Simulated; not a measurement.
**Magnetic state of CeN from several starts**

Aim: find out whether CeN carries moments, and which collinear order costs least.

Program: an electronic-structure code. Level of theory: PBEsol with U = 4.8 eV on Ce f; plane-wave spin-polarised DFT, collinear, default PAW files, self-consistent single point. Results are calculated unless marked as measured.

The database entry behind the starting cell differs from later determinations by our own check (0.1 to 0.3 % short, probably kX units), so it need not match the best structure at ambient conditions.

In doubt: a part-filled 4f shell, where there is one, can sit in one of many states (steps 2, 3, 4), so energies may not be the lowest and differences between runs may mislead; couplings from runs with rigid moments are approximate, which bears on exchange couplings and what follows from them; derivatives with an open 4f shell can jump between states (in some of the runs), which bears on exchange couplings and what follows from them.

## 1. The structure

The structure is cubic, space group Fm-3m (No. 225). The conventional cell has a = 5.011 Å, b = 5.011 Å, c = 5.011 Å, α = 90.00°, β = 90.00°, γ = 90.00°. Ce has 6 N at 2.51 Å nearest. Nearest to N lie 6 Ce at 2.51 Å. Farther neighbours and most contacts between anions are not listed.

## 2. Start 1: ferro +

The first start has every moment pointing the same way.

Contents of input.yaml:

```yaml
crystal:
  lattice:
    - [0.0, 2.5055, 2.5055]
    - [2.5055, 0.0, 2.5055]
    - [2.5055, 2.5055, 0.0]
  atoms:
    - { symbol: Ce, position: [0.0, 0.0, 0.0], spin: 1.0 }
    - { symbol: "N", position: [0.5, 0.5, 0.5] }
magnetization:
  spin_polarized: true
kpoints:
  mp_grid: { grid: [8, 8, 8] }
hamiltonian:
  xc: pbesol
  hubbard: { sites: [{ species: Ce, l: f, u_eff: 4.8 }] }
scf:
  occupations: { method: fermi_dirac, width: 0.1 }
checkpoint:
  write: ground.run
  compress: false
  write_wavefunctions: false
  write_every: 100000
```

On the command line:

```sh
$ dft run input.yaml --threads 4 --pin off --max-ram 8192MiB --backend cpu --events-out ev --progress --plain --runs-dir out
```

Numbers of over 12 decimals in the logs are rounded to 6 here.

The program printed:

```text
Ce: projections on atomic orbitals take those of the free atom [Kr 4d10] 4f1 5s2 5p6 5d1 6s2, of charge +0.00 (hamiltonian.pseudopotentials.projection_atoms); the dataset's partial waves leave at most 1.4e-5 of an orbital's norm unspanned inside its sphere
N: projections on atomic orbitals take those of the free atom [He] 2s2 2p3, of charge +0.00 (hamiltonian.pseudopotentials.projection_atoms); the dataset's partial waves leave at most 9.3e-9 of an orbital's norm unspanned inside its sphere
band count auto-derived: 19 (N_el = 17.0; filled up to band 9; 13 by the electrons, moments and atoms)
Engine: dft, aarch64-unknown-linux-gnu
Pseudopotentials: kind: paw
Pseudopotential: Ce, paw, valence charge 12, recommended cutoff 420 eV (normal), Ce.paw
Pseudopotential: N, paw, valence charge 5, recommended cutoff 420 eV (normal), N.paw
Functional definition: PBEsol
  exchange = pbesol_x
  correlation = pbesol_c
Crystal: 2 atoms, lattice volume = 31.457 Å³
Basis set: ecut = 420 eV, 609 PW (Γ)
Bands: 22, of which v1, the nominal top of the filled ones, is band 9 counted from 1 (8 counted from 0)
Symmetry: 48 space group operations
Space group: Fm-3m (ITA 225), of the structure as read, at distance tolerance 3.2e-5 Å
Magnetic group: BNS 225.116 (UNI 1618), of the structure as read, at distance tolerance 3.2e-5 Å
k-points: 29 of 512
Non-local potential: Ce, projectors of the file, l = 0: 3, l = 1: 2, l = 2: 2, l = 3: 3
Non-local potential: N, projectors of the file, l = 0: 2, l = 1: 2, l = 2: 1
PAW form: soft (Blöchl's): semilocal exchange-correlation on the pseudo side does not see the compensation charge
PAW frozen core: Ce, regenerated for the run's functional, and the local potential with it (the file was generated under x = pbe(κ = 0.804, μ = 0.219515), c = pbe(β = 0.066725))
PAW frozen core: N, regenerated for the run's functional, and the local potential with it (the file was generated under x = pbe(κ = 0.804, μ = 0.219515), c = pbe(β = 0.066725))
PAW one-centre angular grid: Ce, 590 points (default); XC on 64 Gauss nodes
PAW one-centre angular grid: N, 110 points (default); XC on 64 Gauss nodes
Initial density: superposition of atomic densities (chi_scale 0.1, normalization cell, long waves kept (reshape's long-wave potential 0.00 eV rms))
Initial wavefunctions: pseudopotential atomic-orbital guess
Functional: x = pbesol(κ = 0.804, μ = 0.123457), c = pbesol(β = 0.046)
SCF iter   1: F=—  HF=-6866.541337 eV  |F-HF|=—  |Δ(HF+E_count)|=         —  Δρ=1.10e-1 (↑5.45e-2 ↓1.10e-1)  dr2=3.88e0  dr2_m=3.52e-1  M=0.833 μB ∫|m|=0.895 μB  β_m=0.30  ethr=3.10e-3  ⟨swp⟩=5.6  Hψ=6537  notcnv=0  defer=19
preconditioner: auto → none  [metal: Δε(μ)=0.240 eV  Ē_g=16.507 eV  σ=0.100 eV  W_gap=0.43  n_scr=8 (ndim 8)  ℏωp=25.6 eV  f_vac=0.003  D(μ)=0.34/eV (n_scr^D=0)  sad-step TF]
SCF iter   2: F=—  HF=-6865.479904 eV  |F-HF|=—  |Δ(HF+E_count)|=    1.06e0  Δρ=7.93e-2 (↑3.33e-2 ↓7.93e-2)  dr2=1.43e0  dr2_m=2.12e-1  M=0.870 μB ∫|m|=0.954 μB  β_m=0.54  ethr=3.10e-3  ⟨swp⟩=3.2  Hψ=2989  notcnv=0
SCF iter   3: F=—  HF=-6864.846523 eV  |F-HF|=—  |Δ(HF+E_count)|=   6.33e-1  Δρ=2.10e-2 (↑1.57e-2 ↓2.10e-2)  dr2=3.40e-1  dr2_m=2.82e-2  M=0.956 μB ∫|m|=1.056 μB  β_m=0.50  ethr=3.10e-3  ⟨swp⟩=2.9  Hψ=2912  notcnv=0
SCF iter   4: F=—  HF=-6864.843526 eV  |F-HF|=—  |Δ(HF+E_count)|=   3.00e-3  Δρ=9.73e-3 (↑9.73e-3 ↓8.72e-3)  dr2=6.59e-2  dr2_m=4.92e-3  M=0.941 μB ∫|m|=1.064 μB  β_m=0.52  ethr=2.00e-3  ⟨swp⟩=2.3  Hψ=2120  notcnv=0  defer=1
SCF iter   5: F=—  HF=-6864.871280 eV  |F-HF|=—  |Δ(HF+E_count)|=   2.78e-2  Δρ=2.97e-3 (↑2.97e-3 ↓2.42e-3)  dr2=3.94e-3  dr2_m=4.14e-4  M=0.934 μB ∫|m|=1.063 μB  β_m=0.74  ethr=3.88e-4  ⟨swp⟩=2.7  Hψ=2149  notcnv=0
SCF iter   6: F=—  HF=-6864.886391 eV  |F-HF|=—  |Δ(HF+E_count)|=   1.51e-2  Δρ=1.35e-3 (↑1.35e-3 ↓5.66e-4)  dr2=7.04e-4  dr2_m=9.63e-5  M=0.922 μB ∫|m|=1.062 μB  β_m=0.87  ethr=2.32e-5  ⟨swp⟩=2.2  Hψ=2179  notcnv=0
SCF iter   7: F=—  HF=-6864.885310 eV  |F-HF|=—  |Δ(HF+E_count)|=   1.08e-3  Δρ=1.11e-3 (↑1.11e-3 ↓2.04e-4)  dr2=4.25e-4  dr2_m=9.85e-5  M=0.924 μB ∫|m|=1.071 μB  β_m=0.69  ethr=4.14e-6  ⟨swp⟩=2.0  Hψ=2155  notcnv=0
Initial density: handed on by an earlier stage of this run
SCF iter   1: F=—  HF=-6864.959541 eV  |F-HF|=—  |Δ(HF+E_count)|=         —  Δρ=2.15e-2 (↑2.15e-2 ↓1.00e-3)  dr2=3.65e-2  dr2_m=3.59e-2  M=0.934 μB ∫|m|=1.018 μB  ethr=5.88e-6  ⟨swp⟩=7.9  Hψ=7665  notcnv=0  defer=25
iteration 1: the SCF starts in the orbital order of the open f shells that the search before it chose, by its bands or by converging an SCF in each of two, with that order's moments; no other order was found more than 0.2 meV higher (one found slightly lower counts as degenerate)
preconditioner: auto → none  [metal: Δε(μ)=0.034 eV  Ē_g=13.569 eV  σ=0.100 eV  W_gap=0.08  n_scr=8 (ndim 8)  ℏωp=25.6 eV  f_vac=0.004  D(μ)=2.97/eV (n_scr^D=26)]
SCF iter   2: F=—  HF=-6864.988179 eV  |F-HF|=—  |Δ(HF+E_count)|=   2.86e-2  Δρ=1.27e-2 (↑1.27e-2 ↓8.45e-3)  dr2=1.59e-1  dr2_m=6.00e-3  M=0.987 μB ∫|m|=1.064 μB  β_m=0.30  ethr=5.88e-6  ⟨swp⟩=3.2  Hψ=3783  notcnv=0
SCF iter   3: F=—  HF=-6864.972308 eV  |F-HF|=—  |Δ(HF+E_count)|=   1.59e-2  Δρ=7.61e-3 (↑7.61e-3 ↓4.83e-3)  dr2=5.96e-2  dr2_m=1.37e-3  M=0.931 μB ∫|m|=1.001 μB  β_m=0.25  ethr=5.88e-6  ⟨swp⟩=3.2  Hψ=3158  notcnv=0  defer=16
SCF iter   4: F=—  HF=-6864.962028 eV  |F-HF|=—  |Δ(HF+E_count)|=   1.03e-2  Δρ=7.91e-4 (↑7.88e-4 ↓7.91e-4)  dr2=2.12e-4  dr2_m=1.10e-4  M=0.952 μB ∫|m|=1.023 μB  β_m=0.41  ethr=5.88e-6  ⟨swp⟩=2.0  Hψ=2598  notcnv=0  defer=83
SCF iter   5: F=—  HF=-6864.962072 eV  |F-HF|=—  |Δ(HF+E_count)|=   4.44e-5  Δρ=5.43e-4 (↑1.38e-4 ↓5.43e-4)  dr2=7.29e-5  dr2_m=2.88e-5  M=0.953 μB ∫|m|=1.021 μB  β_m=0.63  ethr=1.25e-6  ⟨swp⟩=2.9  Hψ=1654  notcnv=0  defer=83
SCF iter   6: F=—  HF=-6864.962095 eV  |F-HF|=—  |Δ(HF+E_count)|=   2.25e-5  Δρ=3.08e-4 (↑3.08e-4 ↓1.06e-4)  dr2=6.23e-5  dr2_m=4.82e-6  M=0.952 μB ∫|m|=1.018 μB  β_m=0.61  ethr=4.29e-7  ⟨swp⟩=2.1  Hψ=1381  notcnv=0  defer=83
SCF iter   7: F=—  HF=-6864.962088 eV  |F-HF|=—  |Δ(HF+E_count)|=   6.30e-6  Δρ=1.05e-4 (↑1.05e-4 ↓2.40e-5)  dr2=3.40e-6  dr2_m=1.00e-6  M=0.953 μB ∫|m|=1.018 μB  β_m=0.81  ethr=3.66e-7  ⟨swp⟩=1.2  Hψ=1182  notcnv=0  defer=83
SCF iter   8: F=—  HF=-6864.962089 eV  |F-HF|=—  |Δ(HF+E_count)|=   3.82e-7  Δρ=2.31e-5 (↑2.31e-5 ↓1.11e-5)  dr2=9.14e-8  dr2_m=7.22e-8  M=0.953 μB ∫|m|=1.017 μB  β_m=0.90  ethr=5.88e-10  ⟨swp⟩=4.8  Hψ=5604  notcnv=0
SCF iter   9: F=-6864.962089 eV  HF=-6864.962089 eV  |F-HF|=1.24e-9  |Δ(HF+E_count)|=   5.60e-8  Δρ=3.47e-6 (↑3.47e-6 ↓1.38e-6)  dr2=3.13e-9  dr2_m=1.23e-9  M=0.953 μB ∫|m|=1.017 μB  ethr=5.37e-10  ⟨swp⟩=3.8  Hψ=4143  notcnv=0
SCF 1 converged in 9 iterations: F = -6864.962089 eV  dr2 = 3.13e-9
  greatest PAW one-centre occupation: 0.983 electrons in one spin orbital (limit 2), on the Ce atom at site 0 (counted from 0), in its partial waves of l = 0
SCF converged after 16 iterations (7 of them in the search for the orbital order of the open f shells)
Magnetization: 0.9532 μB (8.9766 up, 8.0234 down)
Absolute magnetization: 1.0028 μB (∫|ρ↑−ρ↓|, with the PAW one-centre terms)
Spin contamination: 0.0099 ħ² per cell (⟨S²⟩ above its minimum at these occupations)
Per-site moments (μB) at R_I (Å): [(0.843146, 1.03351875), (-0.019662, 1.03351875)]
Free energy (F): -6864.962089 eV
Harris-Foulkes:  -6864.962089 eV  (|F-HF|=1.24e-9)
Internal energy: -6864.938048 eV  (E = F + TS)
E sigma→0 (E₀):  -6864.950068 eV
Entropy (-TS):   -0.024041 eV (-12.020 meV/atom)
Fermi energy:    14.898898 eV
--- Per-component energies (eV) ---
  E_band       = 53.987072
  E_kinetic    = 507.654693
  E_local      = -416.236042  (includes V_loc(G=0)·N_el)
  E_nonlocal   = 2.688231
  E_hartree    = 135.969669
  E_xc         = -284.876154
  E_vxc        = -327.804495  (∫ρ·V_xc dr)
  E_hubbard    = 0.640036  (on-site DFT+U / exact-exchange correction)
  E_vhub       = -1.255461  (the Hubbard potential's part of the band-sum identity)
  E_paw        = -5509.849799  (= ΣΔE_a)
  E_vpaw       = 17.001564  (= ΣTr[D̂ρ^β])
  E_aug_tail   = 0.000091  (compensation charges beyond the density's cutoff)
  E_ewald      = -1301.183168
  E_core_change = 0.254394  (= ΣΔE_core)
  E_smearing   = -0.024041  (= −TS)
  E_closure    = -0.000000  (closes the sum)
  Σ components = -6864.962089   (vs F -6864.962089, Δ=0.00e0)
--- Band table (eV; the first three rows and the last of 58) ---
  k-point 0 ↑: bands = [... 5 lower, 13.9335, 14.0480, 14.0480, 14.0480, 17.1115, 17.1115, 17.1115, 19.0569, ... 9 higher]
  k-point 1 ↑: bands = [... 5 lower, 13.3630, 13.5959, 13.5959, 13.9805, 17.2766, 17.4316, 17.4316, 19.2764, ... 9 higher]
  k-point 2 ↑: bands = [... 5 lower, 12.1318, 12.7568, 12.7568, 14.1548, 17.7009, 18.1803, 18.1803, 19.1758, ... 9 higher]
  k-point 28 ↓: bands = [... 5 lower, 12.2572, 14.1809, 14.1809, 17.5664, 17.5664, 19.4420, 19.4420, 19.5698, ... 9 higher]
Occupation matrices written to <dir>
```

It took 5.8 s on 4 threads of Arm Neoverse V1, shared host; peak memory 0.38 GiB; 18 s of CPU time.

In the SCF lines HF is the Harris–Foulkes energy and dr2 the Hartree energy of the density residual, in eV; the loop may stop once dr2 is under the threshold and the program's other checks hold. Hψ counts applications of the Hamiltonian.

Site moment by atom:

```
atom  site moment (μB)
 Ce1             0.843
  N2            -0.020
```

The run ends ferromagnetic, with moments up to 0.843 μB.

## 3. Start 2: antiferro q=(0,0,1/2) +−

Wavevectors q are in fractions of the reciprocal vectors of the first cell as typed.

Opposed moments come next.

This order needs a doubled cell of 4 atoms.

input.yaml, the sections that differ from step 2:

```yaml
crystal:
  lattice:
    - [0.0, 2.5055, 2.5055]
    - [2.5055, 0.0, 2.5055]
    - [5.011, 5.011, 0.0]
  atoms:
    - { symbol: Ce, position: [0.0, 0.0, 0.0], spin: 1.0 }
    - { symbol: Ce, position: [0.0, 0.0, 0.5], spin: -1.0 }
    - { symbol: "N", position: [0.5, 0.5, 0.25] }
    - { symbol: "N", position: [0.5, 0.5, 0.75] }
output:
  write_density: true
  write_potential: true
  elf: true
  volumetric_format: npy
# magnetization, kpoints, hamiltonian, scf, checkpoint: as in step 2
```

The program printed:

```text
[...]
Crystal: 4 atoms, lattice volume = 62.913 Å³
Basis set: ecut = 420 eV, 1219 PW (Γ)
Bands: 39, of which v1, the nominal top of the filled ones, is band 17 counted from 1 (16 counted from 0)
Symmetry: 12 space group operations
[...]
k-points: 65 of 512
[...]
Starting magnetic order: antiferromagnet; a translation exchanges its spin sublattices: spin-degenerate at every k-point
[...]
SCF iter   1: F=—  HF=-13733.042283 eV  |F-HF|=—  |Δ(HF+E_count)|=         —  Δρ=8.73e-2 (↑8.73e-2 ↓8.73e-2)  dr2=7.91e0  dr2_m=7.03e-1  M=0.000 μB ∫|m|=1.619 μB  β_m=0.30  ethr=3.10e-3  ⟨swp⟩=5.3  Hψ=21589  notcnv=0  defer=49
[...]
spin=Collinear: Kerker preconditioning applied to the charge; magnetization (m = ρ↑ − ρ↓) channel mixes plain (no charge-response kernel on spin).
SCF iter   2: F=—  HF=-13730.922081 eV  |F-HF|=—  |Δ(HF+E_count)|=    2.12e0  Δρ=6.08e-2 (↑6.08e-2 ↓6.08e-2)  dr2=2.84e0  dr2_m=4.23e-1  M=0.000 μB ∫|m|=1.726 μB  β_m=0.53  ethr=3.10e-3  ⟨swp⟩=3.4  Hψ=11478  notcnv=0  defer=1
[...]
SCF iter  10: F=-13729.929047 eV  HF=-13729.929047 eV  |F-HF|=1.42e-9  |Δ(HF+E_count)|=   3.46e-8  Δρ=2.98e-6 (↑2.98e-6 ↓2.81e-6)  dr2=1.15e-8  dr2_m=2.01e-9  M=-0.000 μB ∫|m|=1.916 μB  ethr=1.32e-10  ⟨swp⟩=2.6  Hψ=14975  notcnv=0
SCF 1 converged in 10 iterations: F = -13729.929047 eV  dr2 = 1.15e-8
[...]
SCF converged after 17 iterations (7 of them in the search for the orbital order of the open f shells)
Magnetization: -0.0000 μB (17.0000 up, 17.0000 down)
Absolute magnetization: 1.8859 μB (∫|ρ↑−ρ↓|, with the PAW one-centre terms)
[...]
Per-site moments (μB) at R_I (Å): [(0.837844, 1.03351875), (-0.837846, 1.03351875), (-4.176174882455938e-8, 1.03351875), (-4.176174882694361e-8, 1.03351875)]
Free energy (F): -13729.929047 eV
[...]
Internal energy: -13729.882286 eV  (E = F + TS)
E sigma→0 (E₀):  -13729.905666 eV
Entropy (-TS):   -0.046761 eV (-11.690 meV/atom)
Fermi energy:    14.867226 eV
[...]
--- Band table (eV; the first three rows and the last of 130) ---
  k-point 0 ↑: bands = [... 13 lower, 14.0680, 14.0687, 14.0687, 14.2067, 17.2354, 17.2354, 17.2389, 18.8599, ... 18 higher]
  k-point 1 ↑: bands = [... 13 lower, 13.8823, 13.9404, 13.9404, 14.1989, 17.2402, 17.3193, 17.3193, 18.6963, ... 18 higher]
  k-point 2 ↑: bands = [... 13 lower, 13.4088, 13.6108, 13.6108, 14.1837, 17.2561, 17.5569, 17.5569, 18.3436, ... 18 higher]
  k-point 64 ↓: bands = [... 13 lower, 13.1381, 13.9494, 13.9622, 14.6866, 17.5039, 17.6952, 17.9702, 18.0301, ... 18 higher]
Occupation matrices written to <dir>
```

It took 36 s on 4 threads; peak memory 0.61 GiB.

Site moment by atom:

```
atom  site moment (μB)
 Ce1             0.838
 Ce2            -0.838
  N3             0.000
  N4             0.000
```

The run ends antiferromagnetic, with moments up to 0.838 μB, 1.22 meV an atom below the first run in free energy.

## 4. Run 3 (antiferro q=(0,1/2,1/2) +−)

The density is converged from the given moments; the state reached depends on that start.

The cell is doubled to 4 atoms to hold this order.

This run holds the same structure in another cell (b 3.543 → 7.087 Å, c 7.087 → 6.137 Å, α 60.0 → 30.0°, β 60.0 → 54.7°).

input.yaml, the sections that differ from step 3:

```yaml
crystal:
  lattice:
    - [0.0, 2.5055, 2.5055]
    - [5.011, 0.0, 5.011]
    - [5.011, 2.5055, 2.5055]
  atoms:
    - { symbol: Ce, position: [0.0, 0.0, 0.0], spin: 1.0 }
    - { symbol: Ce, position: [0.0, 0.5, 0.0], spin: -1.0 }
    - { symbol: "N", position: [0.5, 0.0, 0.5] }
    - { symbol: "N", position: [0.5, 0.5, 0.5] }
# magnetization, kpoints, hamiltonian, scf, checkpoint: as in step 3
# output: removed
```

The program printed:

```text
[...]
k-point 1 ↑: bands = [... 13 lower, 13.6157, 14.0431, 14.2926, 14.3354, 14.9553, 17.2960, 17.5586, 17.5626, ... 18 higher]
  k-point 2 ↑: bands = [... 13 lower, 12.7620, 13.0875, 13.3067, 14.3608, 16.3859, 17.6490, 18.3149, 18.3230, ... 18 higher]
  k-point 74 ↓: bands = [... 13 lower, 14.1077, 14.1233, 14.1233, 14.7282, 17.4126, 17.4126, 17.4282, 17.4282, ... 18 higher]
Occupation matrices written to <dir>
[key lines of the parts left out:]
SCF converged after 18 iterations (7 of them in the search for the orbital order of the open f shells)
Magnetization: 0.0000 μB (17.0000 up, 17.0000 down)
Free energy (F): -13729.930646 eV
Fermi energy:    14.853842 eV
```

It took 36 s on 4 threads; peak memory 0.64 GiB; 2.2 min of CPU time.

Site moment by atom:

```
atom  site moment (μB)
 Ce1             0.834
 Ce2            -0.834
  N3             0.025
  N4            -0.025
```

The run ends antiferromagnetic, with moments up to 0.834 μB, 1.62 meV an atom below the first run in free energy.

## 5. The states side by side

Lowest of the starts tried; no proof of the ground state. Ranking, by row:

```
               typed order        final state  order kept  energy over the lowest (meV an atom)  energy (meV a magnetic atom)  largest moment (μB)  net moment (μB a cell)  atoms
antiferro q=(0,1/2,1/2) +-  antiferromagnetic         yes                                     0                             0                0.834                       0      4
  antiferro q=(0,0,1/2) +-  antiferromagnetic         yes                                   0.4                         0.799                0.838                       0      4
                   ferro +      ferromagnetic         yes                                 1.617                         3.234                0.843                   0.953      2
```

## 6. Check by the couplings

Couplings from a run on the lowest state (rigid moments), the nearest shells, then any above a tenth of the largest J:

```
 pair  distance (Å)  mean J (meV)  range within the shell (meV)
Ce–Ce          3.54        -0.320                         0.017
Ce–Ce          5.01        0.0869                         0.041
Ce–Ce          6.14       -0.0336                         0.038
Ce–Ce          7.09       0.00715                         0.030
Ce–Ce          7.92       -0.0134                         0.011
Ce–Ce          8.68       -0.0358                             0
Ce–Ce          9.37       -1.3e-4                             0
Ce–Ce         10.02        0.0136                             0
```

With E = −Σ J e·e over ordered pairs, summed pair by pair out to 10.63 Å, the orders cost (meV a magnetic atom):

```
               typed order  self-consistent  from the couplings
antiferro q=(0,1/2,1/2) +-              0.0                 0.0
  antiferro q=(0,0,1/2) +-              0.8                 1.5
                   ferro +              3.2                 5.9
```

## 7. Results

```json
{"lowest state found": "antiferromagnetic (typed antiferro q=(0,1/2,1/2) +−)", "largest site moment in that state": "0.834 μB", "net moment a cell in that state": "0 μB", "next state": "antiferromagnetic, 0.799 meV a magnetic atom higher"}
```

In words: Of the runs that finished, the antiferromagnetic state from the start «antiferro q=(0,1/2,1/2) +−» lies lowest, with moments up to 0.834 μB, 0.80 meV a magnetic atom below the next, another antiferromagnetic state. The two lowest states lie so close that the mesh, the functional or spin–orbit coupling could swap them. The moments on Ce change by no more than 2 % between the orders, so they keep their size. A coupling run on the lowest state with moments reads a negative rotation (-1.5 meV a cell at q = (0.44, 0.00, 0.44) of its cell, a point of a coarse mesh), so another order, collinear or not, may lie lower; for orders in the ranking the self-consistent energies outweigh this reading. The couplings rank the orders as the self-consistent runs do; the largest miss is 2.66 meV, on an order at 3.23 meV. These are free energies at a smearing of 0.1 eV; extrapolated to zero width the step to the next state is 0.645 meV a magnetic atom.

**Limits.** The k meshes of the cells are not all equivalent, which blurs small differences. Only free energies at a smearing of 0.1 eV are compared; with states at the Fermi level the differences shift at zero width. Only 3 distinct end states were reached, which is no proof of the ground state: further patterns and wavevectors are not in the ranking. The cell is a database entry; whether it is the phase that this substance takes at low temperature was not checked, so the results belong to this structure alone. Compounds of Ce, Sm and Yb can be of mixed valence; a U then imposes a local moment that the real crystal need not have. Open f shells have many stationary orbital fillings and no spin–orbit coupling acts here, so the state need not be the lowest and spin-only moments miss the orbital part.

[Logs and program files are shortened in this print: banners, set-up blocks, solver, clock and traceback lines can be left out without a mark of their own.]

[Logs are printed without paths, hosts, clocks, repeated set-up lines and the standing remarks that a program may print on its own settings, such as how far it seeks lower states.]

[Hosts, paths, dates, database ids (printed as entryN), source tags and the programs' standing remarks are cut or masked in the printed files.]

[Where a cell is said to come from a database of computed structures, the database is the Materials Project.]
